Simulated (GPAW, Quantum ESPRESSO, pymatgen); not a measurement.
# GePt: a ladder of relaxations against experiment

The experiment: a structure determination of GePt (Acta Crystallographica B (24,1968-38,1982) 29 1991 1973; from the Crystallography Open Database) gives coordinates of symmetry Pnma and, in the standard setting, a = 5.7190 Å, b = 3.6970 Å, c = 6.0840 Å; the temperature isn't stated. Of 1 other database entry left by a screen for date, conditions and known doubts (one for each paper, copies merged, outliers from papers on other subjects dropped), 1 agrees within 0.3 % on the edges; its volume differs by +0.4 %. The paper may order the axes otherwise. The calculations give a static lattice, without the thermal and zero-point expansion that the measured cell holds, so a cell somewhat smaller than measured can be the better one. How near does each level of theory come, and at what cost?

Main program and level: Quantum ESPRESSO 7.5; plane-wave DFT, scalar-relativistic, without spin-orbit coupling; levels PBE, PBEsol and LDA, program as each step says.

**1. Set-up**

It takes space group Pnma (No. 62, orthorhombic). The conventional cell has a = 5.719 Å, b = 3.697 Å, c = 6.084 Å, α = 90.00°, β = 90.00°, γ = 90.00°. Nearest to Ge lie 6 Pt at 2.48 to 2.65 Å. Nearest to Pt lie 6 Ge at 2.48 to 2.65 Å. Farther neighbours are not listed.

**2. PBE, the base run (Quantum ESPRESSO, GBRV 1.5 ultrasoft)**

PBE is the base level; it sets the cell against which the other runs are read. The cutoff is 544 eV.

Contents of pw.in:

```
&control
  calculation = 'vc-relax'
  pseudo_dir = './'
  outdir = './tmp'
  disk_io = 'none'
  tstress = .true.
  tprnfor = .true.
  forc_conv_thr = 3.89e-04
  etot_conv_thr = 1.0e-4
  nstep = 60
/
&system
  ibrav = 0
  nat = 8
  ntyp = 2
  ecutwfc = 40
  ecutrho = 240
  occupations = 'smearing'
  smearing = 'fd'
  degauss = 0.00367
/
&electrons
  conv_thr = 4.0e-08
  mixing_beta = 0.4
  electron_maxstep = 120
/
&ions
/
&cell
  press_conv_thr = 0.15
/
ATOMIC_SPECIES
  Ge 72.630 ge_pbe_v1.4.uspp.F.UPF
  Pt 195.084 pt_pbe_v1.4.uspp.F.UPF
CELL_PARAMETERS angstrom
  5.71900000 0.00000000 0.00000000
  0.00000000 3.69700000 0.00000000
  0.00000000 0.00000000 6.08400000
ATOMIC_POSITIONS crystal
  Ge 0.18500000 0.25000000 0.59000000
  Ge 0.31500000 0.75000000 0.09000000
  Ge 0.68500000 0.25000000 0.91000000
  Ge 0.81500000 0.75000000 0.41000000
  Pt 0.99950000 0.25000000 0.19080000
  Pt 0.50050000 0.75000000 0.69080000
  Pt 0.49950000 0.25000000 0.30920000
  Pt 0.00050000 0.75000000 0.80920000
K_POINTS automatic
  6 9 6 0 0 0
```

The run is started by

```console
$ OMP_NUM_THREADS=1 mpirun -n 8 pw.x -nk 8 -in pw.in > pw.x.log
```

The program printed:

```text
Program PWSCF v.7.5 starts

     This program is part of the open-source Quantum ESPRESSO suite
     for quantum simulation of materials; please cite
         "P. Giannozzi et al., J. Phys.:Condens. Matter 21 395502 (2009);
         "P. Giannozzi et al., J. Phys.:Condens. Matter 29 465901 (2017);
         "P. Giannozzi et al., J. Chem. Phys. 152 154105 (2020);
          URL
     in publications or presentations arising from this work. More details at

     Parallel version (MPI & OpenMP), running on       8 processor cores
     Number of MPI processes:                 8
     Threads/MPI process:                     1

     MPI processes distributed on     1 nodes
     158085 MiB available memory on the printing compute node when the environment starts

     Current dimensions of program PWSCF are:
     Max number of different atomic species (ntypx) = 10
     Max number of k-points (npk) =  40000
     Max angular momentum in pseudopotentials (lmaxx) =  4
     Message from routine setup:
     using ibrav=0 with symmetry is DISCOURAGED, use correct ibrav instead

     K-points division:     npool     =       8
     Subspace diagonalization in iterative solution of the eigenvalue problem:
     a serial algorithm will be used

     G-vector sticks info
     --------------------
     sticks:   dense  smooth     PW     G-vecs:    dense   smooth      PW
     Sum        1443     959    281                54555    29653    4781

     Using Slab Decomposition

     bravais-lattice index     =            0
     lattice parameter (alat)  =      10.8073  a.u.
     unit-cell volume          =     868.0712 (a.u.)^3
     number of atoms/cell      =            8
     number of atomic types    =            2
     number of electrons       =       120.00
     number of Kohn-Sham states=           72
     kinetic-energy cutoff     =      40.0000  Ry
     charge density cutoff     =     240.0000  Ry
     scf convergence threshold =      4.0E-08
     mixing beta               =       0.4000
     number of iterations used =            8  plain     mixing
     energy convergence thresh.=      1.0E-04
     force convergence thresh. =      3.9E-04
     press convergence thresh. =      1.5E-01
     Exchange-correlation=  SLA  PW   PBX  PBC
                           (   1   4   3   4   0   0   0)
     nstep                     =           60

     celldm(1)=  10.807344  celldm(2)=   0.000000  celldm(3)=   0.000000
     celldm(4)=   0.000000  celldm(5)=   0.000000  celldm(6)=   0.000000

     crystal axes: (cart. coord. in units of alat)
               a(1) = (   1.000000   0.000000   0.000000 )
               a(2) = (   0.000000   0.646442   0.000000 )
               a(3) = (   0.000000   0.000000   1.063822 )

     reciprocal axes: (cart. coord. in units 2 pi/alat)
               b(1) = (  1.000000  0.000000  0.000000 )
               b(2) = (  0.000000  1.546930  0.000000 )
               b(3) = (  0.000000  0.000000  0.940007 )

     PseudoPot. # 1 for Ge read from file:
     ./ge_pbe_v1.4.uspp.F.UPF
     Pseudo is Ultrasoft + core correction, Zval = 14.0
     Generated by new atomic code, or converted to UPF format
     Using radial grid of  873 points,  6 beta functions with:
                l(1) =   0
                l(2) =   0
                l(3) =   1
                l(4) =   1
                l(5) =   2
                l(6) =   2
     Q(r) pseudized with  8 coefficients,  rinner =    1.400   1.400   1.400
                                                       1.400   1.400

     PseudoPot. # 2 for Pt read from file:
     ./pt_pbe_v1.4.uspp.F.UPF
     Pseudo is Ultrasoft + core correction, Zval = 16.0
     Generated by new atomic code, or converted to UPF format
     Using radial grid of  985 points,  6 beta functions with:
                l(1) =   0
                l(2) =   0
                l(3) =   1
                l(4) =   1
[...]
Q(r) pseudized with  8 coefficients,  rinner =    1.300   1.300   1.300
                                                       1.300   1.300

     atomic species   valence    mass     pseudopotential
     Ge               14.00    72.63000     Ge( 1.00)
     Pt               16.00   195.08400     Pt( 1.00)

      8 Sym. Ops., with inversion, found ( 6 have fractional translation)

   Cartesian axes

     site n.     atom                  positions (alat units)
         1        Ge     tau(   1) = (   0.1850000   0.1616104   0.6276552  )
         2        Ge     tau(   2) = (   0.3150000   0.4848313   0.0957440  )
         3        Ge     tau(   3) = (   0.6850000   0.1616104   0.9680783  )
         4        Ge     tau(   4) = (   0.8150000   0.4848313   0.4361672  )
         5        Pt     tau(   5) = (   0.9995000   0.1616104   0.2029773  )
         6        Pt     tau(   6) = (   0.5005000   0.4848313   0.7348885  )
         7        Pt     tau(   7) = (   0.4995000   0.1616104   0.3289339  )
         8        Pt     tau(   8) = (   0.0005000   0.4848313   0.8608450  )

     number of k points=    80  Fermi-Dirac smearing, width (Ry)=  0.0037
     [... k-point list left out ...]

     Dense  grid:    54555 G-vectors     FFT dimensions: (  54,  36,  60)

     Smooth grid:    29653 G-vectors     FFT dimensions: (  48,  30,  48)

[...]
./ge_pbe_v1.4.uspp.F.UPF
     Pseudo is Ultrasoft + core correction, Zval = 14.0
     Generated by new atomic code, or converted to UPF format
     Using radial grid of  873 points,  6 beta functions with:
[...]
Q(r) pseudized with  8 coefficients,  rinner =    1.400   1.400   1.400
                                                       1.400   1.400

     PseudoPot. # 2 for Pt read from file:
     ./pt_pbe_v1.4.uspp.F.UPF
     Pseudo is Ultrasoft + core correction, Zval = 16.0
     Generated by new atomic code, or converted to UPF format
     Using radial grid of  985 points,  6 beta functions with:
[...]
l(2) =   0
                l(3) =   1
                l(4) =   1
                l(5) =   2
                l(6) =   2
     Q(r) pseudized with  8 coefficients,  rinner =    1.300   1.300   1.300
                                                       1.300   1.300

     atomic species   valence    mass     pseudopotential
     Ge               14.00    72.63000     Ge( 1.00)
     Pt               16.00   195.08400     Pt( 1.00)

      8 Sym. Ops., with inversion, found ( 6 have fractional translation)

   Cartesian axes

     site n.     atom                  positions (alat units)
         1        Ge     tau(   1) = (   0.1895899   0.1636158   0.6349248  )
         2        Ge     tau(   2) = (   0.3188168   0.4908475   0.0951137  )
         3        Ge     tau(   3) = (   0.6979966   0.1636158   0.9845084  )
         4        Ge     tau(   4) = (   0.8272236   0.4908475   0.4446973  )
         5        Pt     tau(   5) = (   1.0149464   0.1636158   0.2078206  )
         6        Pt     tau(   6) = (   0.5102738   0.4908475   0.7476316  )
         7        Pt     tau(   7) = (   0.5065397   0.1636158   0.3319905  )
         8        Pt     tau(   8) = (   0.0018671   0.4908475   0.8718015  )

     number of k points=    80  Fermi-Dirac smearing, width (Ry)=  0.0037
     [... k-point list left out ...]

     Dense  grid:    56977 G-vectors     FFT dimensions: (  60,  36,  60)

     Smooth grid:    30959 G-vectors     FFT dimensions: (  48,  30,  48)

     Estimated max dynamical RAM per process >     121.91 MB

     Estimated total dynamical RAM >     877.93 MB

     Initial potential from superposition of free atoms

     starting charge     117.9965, renormalised to     120.0000

[...]
Starting wfcs are   84 randomized atomic wfcs

[...]
per-process dynamical memory:   101.8 Mb

     Self-consistent Calculation

[...]
c_bands:  2 eigenvalues not converged
[...]
total energy              =   -1697.65646851 Ry
[...]
iteration #  8     ecut=    40.00 Ry     beta= 0.40
     Davidson diagonalization with overlap
     ethr =  8.76E-09,  avg # of iterations =  2.0

[...]
total cpu time spent up to now is      431.3 secs

     total energy              =   -1697.65647126 Ry
     estimated scf accuracy    <       0.00000072 Ry

     iteration #  9     ecut=    40.00 Ry     beta= 0.40
     Davidson diagonalization with overlap
     ethr =  5.98E-10,  avg # of iterations =  2.0

[...]
total cpu time spent up to now is      435.8 secs

     total energy              =   -1697.65647150 Ry
     estimated scf accuracy    <       0.00000004 Ry

     iteration # 10     ecut=    40.00 Ry     beta= 0.40
     Davidson diagonalization with overlap
     ethr =  3.05E-11,  avg # of iterations =  3.6

     negative rho (up, down):  6.959E-01 0.000E+00

     total cpu time spent up to now is      440.6 secs

     total energy              =   -1697.65647153 Ry
     estimated scf accuracy    <          2.8E-09 Ry

     iteration # 11     ecut=    40.00 Ry     beta= 0.40
     Davidson diagonalization with overlap
     ethr =  2.37E-12,  avg # of iterations =  2.8

     negative rho (up, down):  6.959E-01 0.000E+00

     total cpu time spent up to now is      445.2 secs

     total energy              =   -1697.65647154 Ry
     estimated scf accuracy    <          4.5E-10 Ry

     iteration # 12     ecut=    40.00 Ry     beta= 0.40
     Davidson diagonalization with overlap
     ethr =  3.73E-13,  avg # of iterations =  2.0

     negative rho (up, down):  6.959E-01 0.000E+00

     total cpu time spent up to now is      450.0 secs

     End of self-consistent calculation
     [... eigenvalues left out ...]
     the Fermi energy is    16.5781 ev

!    total energy              =   -1697.65647155 Ry
     estimated scf accuracy    <          1.1E-11 Ry
     smearing contrib. (-TS)   =      -0.00122451 Ry
     internal energy E=F+TS    =   -1697.65524704 Ry

     The total energy is F=E-TS. E is the sum of the following terms:
     one-electron contribution =    -581.73796937 Ry
     hartree contribution      =     401.76207068 Ry
     xc contribution           =    -461.21082227 Ry
     ewald contribution        =   -1056.46852608 Ry

     convergence has been achieved in  12 iterations

     negative rho (up, down):  6.959E-01 0.000E+00

     Forces acting on atoms (cartesian axes, Ry/au):

[...]
atom    4 type  1   force =    -0.00002177    0.00000000    0.00014700
     atom    5 type  2   force =     0.00005103    0.00000000   -0.00005360
     atom    6 type  2   force =    -0.00005103    0.00000000   -0.00005360
     atom    7 type  2   force =     0.00005103   -0.00000000    0.00005360
     atom    8 type  2   force =    -0.00005103    0.00000000    0.00005360

     Total force =     0.000332     Total SCF correction =     0.000012

     Computing stress (Cartesian axis) and pressure

     negative rho (up, down):  6.959E-01 0.000E+00
          total   stress  (Ry/bohr**3)                   (kbar)     P=       -0.29
  -0.00000200   0.00000000   0.00000000           -0.29        0.00        0.00
   0.00000000  -0.00000162   0.00000000            0.00       -0.24        0.00
   0.00000000   0.00000000  -0.00000238            0.00        0.00       -0.35

     Message from routine punch:
     Nothing written, as per user request (disk_io='none')

     [... timings left out ...]
=------------------------------------------------------------------------------=
   JOB DONE.
=------------------------------------------------------------------------------=
```

The job ended after 7.6 min (8 MPI ranks of Arm Neoverse V2, shared host; peak memory 1.2 GiB).

Step by step:

| step | energy less that of the first step (eV) | largest force (eV/Å) | volume (Å³) |
| --- | --- | --- | --- |
| 1 | 0.0000 | 0.0950 | 128.63 |
| 2 | -0.1231 | 0.0725 | 133.62 |
| 3 | -0.1249 | 0.0646 | 134.09 |
| 4 | -0.1261 | 0.0538 | 134.38 |
| 5 | -0.1271 | 0.0320 | 134.50 |
| 6 | -0.1277 | 0.0137 | 134.45 |
| 7 | -0.1279 | 0.0111 | 134.37 |
| 8 | -0.1281 | 0.0091 | 134.31 |
| 9 | -0.1281 | 0.0083 | 134.33 |
| 10 | -0.1281 | 0.0052 | 134.36 |
| 11 | -0.1281 | 0.0035 | 134.39 |
| 12 | -0.1451 | 0.0038 | 134.39 |

| conventional cell, symmetrised | before | after | change |
| --- | --- | --- | --- |
| a (Å) | 5.719 | 5.815 | +1.7 % |
| b (Å) | 3.697 | 3.743 | +1.2 % |
| c (Å) | 6.084 | 6.174 | +1.5 % |
| volume (Å³/atom) | 16.08 | 16.80 | +4.5 % |

The atoms that moved most (Å, as changes of fractional coordinates times the final cell):

| atom | dx | dy | dz | length |
| --- | --- | --- | --- | --- |
| Ge4 | -0.008 | 0.000 | 0.012 | 0.014 |
| Ge2 | -0.008 | 0.000 | -0.012 | 0.014 |
| Ge1 | 0.008 | 0.000 | -0.012 | 0.014 |
| Ge3 | 0.008 | 0.000 | 0.012 | 0.014 |
| Pt5 | -0.008 | 0.000 | 0.010 | 0.013 |
| Pt6 | 0.008 | 0.000 | 0.010 | 0.013 |
| Pt8 | 0.008 | 0.000 | -0.010 | 0.013 |
| Pt7 | -0.008 | 0.000 | -0.010 | 0.013 |

The relaxed structure:

```
Ge Pt
1.0
     5.81516    0.00000    0.00000
     0.00000    3.74288    0.00000
     0.00000    0.00000    6.17436
Ge Pt
4 4
Direct
  0.18645 0.25000 0.58810
  0.31355 0.75000 0.08810
  0.68645 0.25000 0.91190
  0.81355 0.75000 0.41190
  0.99816 0.25000 0.19249
  0.50184 0.75000 0.69249
  0.49816 0.25000 0.30751
  0.00184 0.75000 0.80751
```

Quantum ESPRESSO ends a cell relaxation with one calculation on a basis chosen anew, whose energy isn't comparable with those of the walk. The program keeps the symmetry of the start, so no distortion to lower symmetry was tested.

Conventional cell: a = 5.8152 Å (+1.68 %), b = 3.7429 Å (+1.24 %), c = 6.1744 Å (+1.49 %); volume 16.798 Å³ an atom.

PBE: volume error +4.5 %.

**3. PBEsol**

PBEsol weakens the gradient correction of PBE to suit densely packed solids, so it should fall between LDA and PBE.

pw.in, as its differences from that of step 2:

```diff
@@ -32,4 +32,4 @@
 ATOMIC_SPECIES
-  Ge 72.630 ge_pbe_v1.4.uspp.F.UPF
-  Pt 195.084 pt_pbe_v1.4.uspp.F.UPF
+  Ge 72.630 ge_pbesol_v1.4.uspp.F.UPF
+  Pt 195.084 pt_pbesol_v1.4.uspp.F.UPF
 CELL_PARAMETERS angstrom
```

The program printed:

```text
[banner, memory and clock lines left out]
Program PWSCF v.7.5 starts

          URL

     Message from routine setup:
     using ibrav=0 with symmetry is DISCOURAGED, use correct ibrav instead

     G-vector sticks info

     bravais-lattice index     =            0
     lattice parameter (alat)  =      10.8073  a.u.
     unit-cell volume          =     868.0712 (a.u.)^3
     number of atoms/cell      =            8
[...]
Computing stress (Cartesian axis) and pressure

     negative rho (up, down):  6.885E-01 0.000E+00
          total   stress  (Ry/bohr**3)                   (kbar)     P=       -0.13
[...]
0.00000000  -0.00000106   0.00000000            0.00       -0.16        0.00
   0.00000000   0.00000000  -0.00000097            0.00        0.00       -0.14

     Message from routine punch:
     Nothing written, as per user request (disk_io='none')

     [... timings left out ...]
[key lines of the parts left out:]
!    total energy              =   -1695.27015272 Ry
the Fermi energy is    17.3983 ev
convergence has been achieved in  11 iterations
```

The job ended after 5.8 min (8 MPI ranks; peak memory 1.2 GiB).

Conventional cell: a = 5.7253 Å (+0.11 %), b = 3.7013 Å (+0.12 %), c = 6.0798 Å (-0.07 %); volume 16.105 Å³ an atom.

PBEsol: volume error +0.2 %, against +4.5 % for PBE; the edges move by 1.54 % at most.

(Part 1 of 2 ends here.)

[Logs are printed without paths, hosts, clocks, repeated set-up lines and the standing remarks that a program may print on its own settings, such as how far it seeks lower states.]

[Hosts, paths, dates, database ids (printed as entryN), source tags and the programs' standing remarks are cut or masked in the printed files.]

[Quantum ESPRESSO's closing line is left out.]
